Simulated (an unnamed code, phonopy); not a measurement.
# NaI: free energy at 300 K against volume, fitted and tested on a withheld row

System: NaI, 1 Na and 1 I in the cell, space group Fm-3m. From the study “NaI (Fm-3m): thermal expansion from first principles”.

Method: DFT LDA, scalar-relativistic, plane waves, PAW (unnamed code).

Results; the value marked ? is withheld:

```
volume (Å³/atom)  free energy at 300 K (meV/atom)
          30.669                             5.98
          31.131                             4.40
          31.734                             3.55
           32.28                             3.84
          32.836                                ?
          33.401                             7.12
```

**Question.** Fit the rows given and predict the free energy at 300 K at volume = 32.836 Å³/atom.

**Law.** Energy against volume follows the Birch–Murnaghan form, which is a polynomial in the Eulerian strain: second order (which fixes B′ at 4), a parabola in t = (V/32.28)^(−2/3) − 1. In symbols, E = c0 + c1 t + c2 t², with free energy at 300 K in meV/atom.

**Fit.** Least squares on 5 rows gives c0 = 3.8212, c1 = -64.7736 and c2 = 3646.53.

```
volume (Å³/atom)          t  computed    fit  computed − fit
          30.669   0.034719      5.98  5.968           0.012
          31.131   0.024457      4.40  4.418          -0.018
          31.734   0.011438      3.55  3.557          -0.007
           32.28          0      3.84  3.821           0.019
          33.401  -0.022502      7.12  7.125          -0.005
```

The slope vanishes at t = 0.008882, so the minimum lies at V = 32.28 × (1 + t)^(−3/2) = 31.85 Å³/atom. There B = V d²E/dV² = (4/9)(1 + t)² (d²E/dt²) / V = 16.6 GPa.

**Prediction.** At volume = 32.836 Å³/atom, t = -0.011321, so the law predicts 5.022 meV/atom. The computed value is 5.05 meV/atom, 0.028 above the prediction. The row lies between fitted rows, so this is an interpolation. The miss is 2.1 times the rms residual of the fit, 0.013.

Wall times in the study that this comes from, which may hold more runs than are used here (unnamed code, LDA, NaI, 2 atoms), all on 8 threads of Arm Neoverse V2, shared host:

| run | k-mesh | cutoff | q-mesh | runs | wall time |
| --- | --- | --- | --- | --- | --- |
| SCF | 6×6×6 | 420 eV | – | 1 | 1.1 s |
| cell relaxation | 6×6×6 | 420 eV | – | 2 | 0.82 to 1.6 s each |
| cell relaxation | 8×8×8 | 420 eV | – | 1 | 1.6 s |
| DFPT phonons and thermal expansion | 8×8×8 | 487.2 eV | 2×2×2 | 1 | 1.9 min |

[Logs are printed without paths, hosts, clocks, repeated set-up lines and the standing remarks that a program may print on its own settings, such as how far it seeks lower states.]

[Hosts, paths, dates, database ids (printed as entryN), source tags and the programs' standing remarks are cut or masked in the printed files.]

[A step with changed settings may run another functional than the one named; its input shows which.]
